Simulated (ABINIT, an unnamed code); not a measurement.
Planning a run of ABINIT 10.8.3 on GaS (P6_3/mmc). The input:

```
acell 3*1.0 Angstrom
rprim 
  3.585000000019 -0.000000000004 0.000000000000
  -1.792500000006 3.104701072586 0.000000000000
  0.000000000000 0.000000000000 15.500000000000
ntypat 2
znucl 31 16
natom 8
typat 1 1 1 1 2 2 2 2
xred 
  0.333333333333 0.666666666667 0.170000000000
  0.666666666667 0.333333333333 0.670000000000
  0.333333333333 0.666666666667 0.330000000000
  0.666666666667 0.333333333333 0.830000000000
  0.333333333333 0.666666666667 0.600000000000
  0.666666666667 0.333333333333 0.100000000000
  0.333333333333 0.666666666667 0.900000000000
  0.666666666667 0.333333333333 0.400000000000
pp_dirpath "pseudos"
pseudos "Ga.upf, S.upf"
ecut 45
ngkpt 6 6 1
nshiftk 1
shiftk 0 0 0
kptopt 1
chksymbreak 0
istwfk *1
occopt 1
irdwfk 1
optdriver 3
nband 188
ecuteps 5.2
inclvkb 2
awtr 1
symchi 1
indata_prefix "in"
outdata_prefix "out"
tmpdata_prefix "tmp"
```

```sh
OMP_NUM_THREADS=1 mpirun -n 8 abinit run.abi > log
```

**Question.** How long will it take on 8 MPI ranks of Intel Xeon 6975P-C (Granite Rapids), shared host, and how much memory?

It took 6 min; on shared hardware allow 3 min to 12 min. Peak host memory was 7.4 GiB.

[Paths, hosts, dates, memory and timing lines, banners, echoed tables and standing remarks are left out of the program output.]

[Logs are printed without paths, hosts, clocks, repeated set-up lines and the standing remarks that a program may print on its own settings, such as how far it seeks lower states.]

[Runs of the session that timed out or met a known fault of the program may be left out.]

[Hosts, paths, dates, database ids (printed as entryN), source tags and the programs' standing remarks are cut or masked in the printed files.]

[G0W0 gaps are taken among the corrected bands and points alone; a level outside them can change the order at an edge.]

[Where the unnamed code stands beside ABINIT at settings called matched, ABINIT's density can come from a denser mesh and the files from another edition; pairs whose starting gaps differed by over 0.03 eV were left out, so agreement reads better than it is.]
